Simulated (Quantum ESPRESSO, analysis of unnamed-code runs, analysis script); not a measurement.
## How much does a low cutoff cost V_Li in Li2O (Fm-3m)? (Quantum ESPRESSO)

Aim: the levels and formation energies of V_Li in Li2O (Fm-3m), first at a low plane-wave cutoff, which gives cheap structures, then at a higher one. The model is a cell of 81 host atoms with 1 Li taken out.

Calculated with Quantum ESPRESSO 7.5; two cutoffs on one cell.

### Step 1. The starting structure

The cell holds 80 atoms: 53 Li and 27 O. Its edges and angles: a = 9.719 Å, b = 9.719 Å, c = 9.719 Å, α = 60.0°, β = 60.0°, γ = 60.0°. It derives from Li2O (space group Fm-3m). Nearest the centre at fractional (0.250, 0.583, 0.583): O53 at 1.98 Å, O26 at 1.98 Å, O44 at 1.98 Å, O50 at 1.98 Å, Li25 at 2.29 Å, Li40 at 2.29 Å, Li16 at 2.29 Å, Li22 at 2.29 Å.

Coordinates:

```
CELL_PARAMETERS angstrom
0.00000 6.87259 6.87259
6.87259 0.00000 6.87259
6.87259 6.87259 0.00000
ATOMIC_POSITIONS crystal
Li 0.25000 0.25000 0.25000
Li 0.08333 0.08333 0.08333
O 0.00000 0.00000 0.00000
Li 0.25000 0.25000 0.58333
Li 0.08333 0.08333 0.41667
O 0.00000 0.00000 0.33333
Li 0.25000 0.25000 0.91667
Li 0.08333 0.08333 0.75000
O 0.00000 0.00000 0.66667
Li 0.25000 0.58333 0.25000
Li 0.08333 0.41667 0.08333
O 0.00000 0.33333 0.00000
Li 0.08333 0.41667 0.41667
O 0.00000 0.33333 0.33333
Li 0.25000 0.58333 0.91667
Li 0.08333 0.41667 0.75000
O 0.00000 0.33333 0.66667
Li 0.25000 0.91667 0.25000
Li 0.08333 0.75000 0.08333
O 0.00000 0.66667 0.00000
Li 0.25000 0.91667 0.58333
Li 0.08333 0.75000 0.41667
O 0.00000 0.66667 0.33333
Li 0.25000 0.91667 0.91667
Li 0.08333 0.75000 0.75000
O 0.00000 0.66667 0.66667
Li 0.58333 0.25000 0.25000
Li 0.41667 0.08333 0.08333
O 0.33333 0.00000 0.00000
Li 0.58333 0.25000 0.58333
Li 0.41667 0.08333 0.41667
O 0.33333 0.00000 0.33333
Li 0.58333 0.25000 0.91667
Li 0.41667 0.08333 0.75000
O 0.33333 0.00000 0.66667
Li 0.58333 0.58333 0.25000
Li 0.41667 0.41667 0.08333
O 0.33333 0.33333 0.00000
Li 0.58333 0.58333 0.58333
Li 0.41667 0.41667 0.41667
O 0.33333 0.33333 0.33333
Li 0.58333 0.58333 0.91667
Li 0.41667 0.41667 0.75000
O 0.33333 0.33333 0.66667
Li 0.58333 0.91667 0.25000
Li 0.41667 0.75000 0.08333
O 0.33333 0.66667 0.00000
Li 0.58333 0.91667 0.58333
Li 0.41667 0.75000 0.41667
O 0.33333 0.66667 0.33333
Li 0.58333 0.91667 0.91667
Li 0.41667 0.75000 0.75000
O 0.33333 0.66667 0.66667
Li 0.91667 0.25000 0.25000
Li 0.75000 0.08333 0.08333
O 0.66667 0.00000 0.00000
Li 0.91667 0.25000 0.58333
Li 0.75000 0.08333 0.41667
O 0.66667 0.00000 0.33333
Li 0.91667 0.25000 0.91667
Li 0.75000 0.08333 0.75000
O 0.66667 0.00000 0.66667
Li 0.91667 0.58333 0.25000
Li 0.75000 0.41667 0.08333
O 0.66667 0.33333 0.00000
Li 0.91667 0.58333 0.58333
Li 0.75000 0.41667 0.41667
O 0.66667 0.33333 0.33333
Li 0.91667 0.58333 0.91667
Li 0.75000 0.41667 0.75000
O 0.66667 0.33333 0.66667
Li 0.91667 0.91667 0.25000
Li 0.75000 0.75000 0.08333
O 0.66667 0.66667 0.00000
Li 0.91667 0.91667 0.58333
Li 0.75000 0.75000 0.41667
O 0.66667 0.66667 0.33333
Li 0.91667 0.91667 0.91667
Li 0.75000 0.75000 0.75000
O 0.66667 0.66667 0.66667
```

Known beforehand: the electronic dielectric constant, 2.94, and the static one, 7.43, from a response run on this crystal (DFPT, PBEsol, ph.x of Quantum ESPRESSO) at that run's own cell.

The cell's shortest repeat is 9.7 Å.

### Step 2. The charge states at 27 Ry

Each charge needs its own total energy at its own relaxed structure. The first state starts from small random displacements of the atoms near the defect, and the others from the structure of a charge already relaxed. A uniform background keeps charged cells neutral.

Method: Quantum ESPRESSO plane-wave DFT, PBEsol, GBRV 1.5 PBEsol potentials. One state in full; the table below says how the others differ.

pw.in reads:

```
&CONTROL
  calculation = 'relax'
  prefix = 'pwscf'
  outdir = './tmp'
  pseudo_dir = './pseudo'
  tprnfor = .true.
  disk_io = 'low'
  nstep = 70
  forc_conv_thr = 0.0019
  etot_conv_thr = 0.0001
/
&SYSTEM
  ibrav = 0
  nat = 80
  ntyp = 2
  ecutwfc = 27
  ecutrho = 216
  nbnd = 165
  occupations = 'fixed'
  tot_charge = -1
  nosym = .true.
/
&ELECTRONS
  conv_thr = 8d-08
  electron_maxstep = 100
  mixing_beta = 0.5
/
&IONS
  ion_dynamics = 'bfgs'
/
ATOMIC_SPECIES
Li     6.9400 li_pbesol_v1.4.uspp.F.UPF
O     15.9990 o_pbesol_v1.2.uspp.F.UPF
CELL_PARAMETERS angstrom
   0.0000000000    6.8725859232    6.8725859232
   6.8725859232    0.0000000000    6.8725859232
   6.8725859232    6.8725859232    0.0000000000
ATOMIC_POSITIONS crystal
Li     0.2500000000    0.2500000000    0.2500000000
Li     0.0833333333    0.0833333333    0.0833333333
[... 1 atom line left out ...]
Li     0.2484315119    0.2562658983    0.5806886051
[... 11 atom lines left out ...]
Li     0.0849856185    0.4106793473    0.7505934417
[... 5 atom lines left out ...]
Li     0.0831843477    0.7443465092    0.4210016423
[... 2 atom lines left out ...]
Li     0.0797105010    0.7464070414    0.7542642648
O      0.0022024421    0.6605229948    0.6675042269
[... 12 atom lines left out ...]
Li     0.5792779127    0.5825814983    0.5822467476
Li     0.4203096538    0.4122605159    0.4202068081
[... 2 atom lines left out ...]
Li     0.4175198922    0.4158029292    0.7449329963
O      0.3380372735    0.3291897599    0.6637906725
[... 4 atom lines left out ...]
Li     0.4141879324    0.7454363275    0.4209496933
O      0.3331129893    0.6670949140    0.3280973174
[... 2 atom lines left out ...]
O      0.3392135090    0.6645334846    0.6666347473
[... 26 atom lines left out ...]
O      0.6666666667    0.6666666667    0.6666666667
K_POINTS crystal
1
0.25 0.25 0.25 1.0
```

pp_potential.in reads:

```
&INPUTPP
  prefix = 'pwscf'
  outdir = './tmp'
  filplot = 'potential.dat'
  plot_num = 11
/
&PLOT
  nfile = 1
  filepp(1) = 'potential.dat'
  iflag = 3
  output_format = 6
  fileout = 'potential.cube'
/
```

The run is started by

```
$ OMP_NUM_THREADS=1 mpirun -n 4 pw.x -in pw.in > pw.out
$ OMP_NUM_THREADS=1 mpirun -n 4 pp.x -in pp_potential.in > pp_potential.out
```

Output:

```text
[shortened: banners, details of potentials and solvers, and blank lines are left out]
     one sub-group per band group will be used
     scalapack distributed-memory algorithm (size of sub-group:  2*  2 procs)
     bravais-lattice index     =            0
     lattice parameter (alat)  =      18.3668  a.u.
     unit-cell volume          =    4381.1400 (a.u.)^3
     number of atoms/cell      =           80
     number of atomic types    =            2
     number of electrons       =       322.00
     number of Kohn-Sham states=          165
     kinetic-energy cutoff     =      27.0000  Ry
     charge density cutoff     =     216.0000  Ry
     scf convergence threshold =      8.0E-08
     mixing beta               =       0.5000
     number of iterations used =            8  plain     mixing
     energy convergence thresh.=      1.0E-04
     force convergence thresh. =      1.9E-03
     Exchange-correlation= SLA  PW   PSX  PSC
                           (   1   4  10   8   0   0   0)
[...]
new trust radius        =       0.0646142996 bohr
[...]
ATOMIC_POSITIONS (crystal)
Li               0.2501189959        0.2498515530        0.2500025256
[...]
Self-consistent Calculation
[...]
k = 0.1768 0.1768 0.1768 ( 10399 PWs)   bands (ev):
   -39.5546 -39.5183 -39.5082 -39.5071 -39.4835 -39.4808 -39.4797 -39.4710
[...]
highest occupied, lowest unoccupied level (ev):     2.7685    8.2337
!    total energy              =   -1637.55718846 Ry
[...]
convergence has been achieved in   7 iterations
     Forces acting on atoms (cartesian axes, Ry/au):
     atom    1 type  1   force =     0.00037972   -0.00083102   -0.00045505
[...]
Total force =     0.005934     Total SCF correction =     0.000026
[...]
bfgs converged in  13 scf cycles and  12 bfgs steps
[...]
End of BFGS Geometry Optimization
     Final energy             =   -1637.5571884614 Ry
[...]
ATOMIC_POSITIONS (crystal)
Li               0.2483519348        0.2497120489        0.2509404080
[...]
JOB DONE.
```

Run time: 5.1 min. Hardware: 4 MPI ranks of Arm Neoverse V2, shared host; peak memory 1.2 GiB.

The runs, on 4 MPI ranks of Arm Neoverse V2, shared host:

```csv
charge,moment held (μB),k-points,occupations,outcome,force calls,largest force component (eV/Å),time
−1,no spin,"one point at (¼, ¼, ¼)",fixed,converged,13,0.036,5.1 min
+1,no spin,"one point at (¼, ¼, ¼)",fixed,not converged,-,-,3.1 min
+1,no spin,"one point at (¼, ¼, ¼)",0.01 eV wide,converged,6,0.039,3.3 min
+1,2,"one point at (¼, ¼, ¼)",fixed,converged,3,0.046,2.7 min
0,1,"one point at (¼, ¼, ¼)",fixed,converged,6,0.044,8.3 min
```

### Step 3. The charge states at 40 Ry

Each charge needs its own total energy at its own relaxed structure. These runs start from structures relaxed at a lower cutoff in the same cell. A uniform background keeps charged cells neutral.

Method: Quantum ESPRESSO plane-wave DFT, PBEsol, GBRV 1.5 PBEsol potentials. One state in full; the table below says how the others differ.

pw.in reads:

```
&CONTROL
  calculation = 'relax'
  prefix = 'pwscf'
  outdir = './tmp'
  pseudo_dir = './pseudo'
  tprnfor = .true.
  disk_io = 'low'
  nstep = 70
  forc_conv_thr = 0.00097
  etot_conv_thr = 0.0001
/
&SYSTEM
  ibrav = 0
  nat = 80
  ntyp = 2
  ecutwfc = 40
  ecutrho = 324
  nbnd = 165
  occupations = 'fixed'
  tot_charge = -1
  nosym = .true.
/
&ELECTRONS
  conv_thr = 8d-08
  electron_maxstep = 100
  mixing_beta = 0.5
/
&IONS
  ion_dynamics = 'bfgs'
/
ATOMIC_SPECIES
Li     6.9400 li_pbesol_v1.4.uspp.F.UPF
O     15.9990 o_pbesol_v1.2.uspp.F.UPF
CELL_PARAMETERS angstrom
   0.0000000000    6.8725859232    6.8725859232
   6.8725859232    0.0000000000    6.8725859232
   6.8725859232    6.8725859232    0.0000000000
ATOMIC_POSITIONS crystal
Li     0.2483519348    0.2497120489    0.2509404080
Li     0.0832716449    0.0832738669    0.0839412452
[... 13 atom lines left out ...]
Li     0.1004503924    0.4329394955    0.7334374889
[... 4 atom lines left out ...]
Li     0.2516061369    0.9144628190    0.5856554871
Li     0.1009188653    0.7314620411    0.4345896349
[... 2 atom lines left out ...]
Li     0.0995735880    0.7327135414    0.7341307623
O     -0.0151806062    0.6707930507    0.6723083462
[... 12 atom lines left out ...]
Li     0.5812869056    0.5848256123    0.5852379457
Li     0.4000995325    0.4330964832    0.4339101972
[... 2 atom lines left out ...]
Li     0.3996104342    0.4330044976    0.7333757543
O      0.3386226539    0.3172953246    0.6717542529
[... 4 atom lines left out ...]
Li     0.3994837977    0.7329138446    0.4338174363
O      0.3385667679    0.6711981654    0.3179412039
[... 2 atom lines left out ...]
O      0.3382535090    0.6711081726    0.6719030547
[... 26 atom lines left out ...]
O      0.6659799512    0.6667405487    0.6674785218
K_POINTS crystal
1
0.25 0.25 0.25 1.0
```

pp_potential.in is that of step 2.

Output:

```text
[shortened: banners, details of potentials and solvers, and blank lines are left out]
[banner, memory and clock lines left out]
     one sub-group per band group will be used
     bravais-lattice index     =            0
     lattice parameter (alat)  =      18.3668  a.u.
     unit-cell volume          =    4381.1400 (a.u.)^3
     number of atoms/cell      =           80
     number of atomic types    =            2
     number of electrons       =       322.00
     number of Kohn-Sham states=          165
     kinetic-energy cutoff     =      40.0000  Ry
     charge density cutoff     =     324.0000  Ry
     scf convergence threshold =      8.0E-08
     mixing beta               =       0.5000
     number of iterations used =            8  plain     mixing
     energy convergence thresh.=      1.0E-04
     force convergence thresh. =      9.7E-04
     Exchange-correlation= SLA  PW   PSX  PSC
                           (   1   4  10   8   0   0   0)
     nstep                     =           70
[...]
energy             new  =   -1638.4429188443 Ry
     new trust radius        =       0.0016181996 bohr
[...]
ATOMIC_POSITIONS (crystal)
Li               0.2482877225        0.2497423284        0.2509419103
[...]
Self-consistent Calculation
[...]
k = 0.1768 0.1768 0.1768 ( 18717 PWs)   bands (ev):
   -39.5543 -39.5133 -39.5039 -39.5031 -39.4795 -39.4754 -39.4750 -39.4645
[...]
highest occupied, lowest unoccupied level (ev):     2.7522    8.2456
!    total energy              =   -1638.44298171 Ry
[...]
convergence has been achieved in   6 iterations
     Forces acting on atoms (cartesian axes, Ry/au):
     atom    1 type  1   force =     0.00028511   -0.00059437   -0.00033980
[...]
Total force =     0.003639     Total SCF correction =     0.000014
[...]
bfgs converged in   3 scf cycles and   2 bfgs steps
[...]
End of BFGS Geometry Optimization
     Final energy             =   -1638.4429817063 Ry
[...]
ATOMIC_POSITIONS (crystal)
Li               0.2482054589        0.2497804260        0.2509432170
```

Elapsed: 2.3 min, on 4 MPI ranks; peak memory 1.5 GiB; 9.1 min of CPU time.

The runs, on 4 MPI ranks of Arm Neoverse V2, shared host:

```csv
charge,moment held (μB),k-points,occupations,outcome,force calls,largest force component (eV/Å),time
−1,no spin,"one point at (¼, ¼, ¼)",fixed,converged,3,0.019,2.3 min
+1,no spin,"one point at (¼, ¼, ¼)",0.01 eV wide,converged,5,0.023,5.1 min
+1,2,"one point at (¼, ¼, ¼)",fixed,converged,6,0.022,11 min
0,1,"one point at (¼, ¼, ¼)",fixed,converged,6,0.021,11 min
```

### Step 4. Corrections

A charged cell interacts with its periodic copies and the background. The energy of a point charge, screened by the host's static dielectric constant, removes the leading part. The potential at far atoms (Gaussian weight of 0.7 Å), less the host's and less the model's, gives a shift, which enters times the charge. Each cutoff has its own host run, band edges and elemental references.

The cutoff of 27 Ry, by state, in eV:

```csv
charge,moment (μB),"energy over the host, electrons at the valence top",point-charge term,shift at far sites,its spread,correction
−1,0,198.959,0.323,-0.047,0.072,0.370
+1,0,199.207,0.323,-0.264,0.056,0.060
+1,2,199.148,0.323,-0.259,0.059,0.064
0,1,199.039,0.000,-0.154,0.066,0.000
```

The cutoff of 40 Ry, by state, in eV:

```csv
charge,moment (μB),"energy over the host, electrons at the valence top",point-charge term,shift at far sites,its spread,correction
−1,0,199.000,0.323,-0.048,0.074,0.371
+1,0,199.269,0.323,-0.261,0.055,0.062
+1,2,199.209,0.323,-0.259,0.057,0.065
0,1,199.089,0.000,-0.150,0.065,0.000
```

### Step 5. Side by side

Gap and levels in eV, each from its own valence top; in brackets without the correction:

```csv
cutoff,gap,(+1/0),(0/−1)
27 Ry,4.886,-0.174 (-0.109),0.291 (-0.079)
40 Ry,4.891,-0.184 (-0.119),0.282 (-0.089)
```

Formation energies in eV, Fermi level at the valence top, the exchanged atoms taken from or given to their elements:

```csv
charge,27 Ry,40 Ry,difference
+1,3.743,3.757,0.014
0,3.569,3.573,0.004
−1,3.860,3.855,-0.005
```

### Step 6. What came out

| Property | Result |
| --- | --- |
| difference in the gap | 0.005 eV |
| largest difference in a level | 0.010 eV |
| largest difference in a formation energy | 0.014 eV |

The corrected levels differ by at most 0.010 eV, at (+1/0), the gaps by 0.005 eV and the formation energies by 0.014 eV. The cutoff of 27 Ry gives (0/−1) at 0.29 eV from the valence top, in doubt (see the remarks), in a gap of 4.89 eV (charges −1 to +1 were run). The cutoff of 40 Ry gives (0/−1) at 0.28 eV from the valence top, in doubt (see the remarks), in a gap of 4.89 eV (charges −1 to +1 were run). From the first structures the second relaxations gained at most 0.002 eV. The remarks that follow take the numbers of the cutoff of 40 Ry. Of the steps between neighbouring charges, (+1/0) (-0.18 eV) lies outside the gap. Where such a step puts a carrier into a host band, it costs more at these k-points than at the band edge (no band-filling term is applied), and its value means little; where the carrier stays bound, the too small gap or a large relaxation puts the step outside. (0/−1) stands at 0.28 eV corrected and at 0.06 eV with the shift of the neutral cell alone; the second value is within 0.25 eV of a band edge or past it. The correction assumes a bound carrier. At charge 0 and +1 the lowest empty level stands within 0.1 eV of the host's valence top or under it, so that hole isn't clearly bound. Under Li-rich conditions the lowest formation energy of the charges run is negative for Fermi levels from 3.86 to 4.89 eV. Under O-rich conditions the lowest formation energy of the charges run is negative for Fermi levels from 1.03 to 4.89 eV. Where the chemical potentials rest on the O2 molecule, as in the limit rich in that element, it is taken at 0 K, with no correction of the binding and no zero-point energy. Core time for the states listed: 1.5 h with the cutoff of 27 Ry, the first from displaced ideal sites and the others chained to it, 1.9 h with the cutoff of 40 Ry from relaxed ones, on shared hosts. Two cutoffs alone don't show that the higher one is converged. Limits: one k-point off the zone centre stands for the whole zone; PBEsol makes the gap too small and tends to spread out bound carriers.

[Logs are printed without paths, hosts, clocks, repeated set-up lines and the standing remarks that a program may print on its own settings, such as how far it seeks lower states.]

[Hosts, paths, dates, database ids (printed as entryN), source tags and the programs' standing remarks are cut or masked in the printed files.]

[Where a table of states has a column of steps, it counts the stored structures, which are thinned; the runs took as many ionic steps or more.]

[For some hosts the program warned that the k-mesh of the response run may be too coarse for force constants and the static dielectric constant; such warnings are not shown here.]
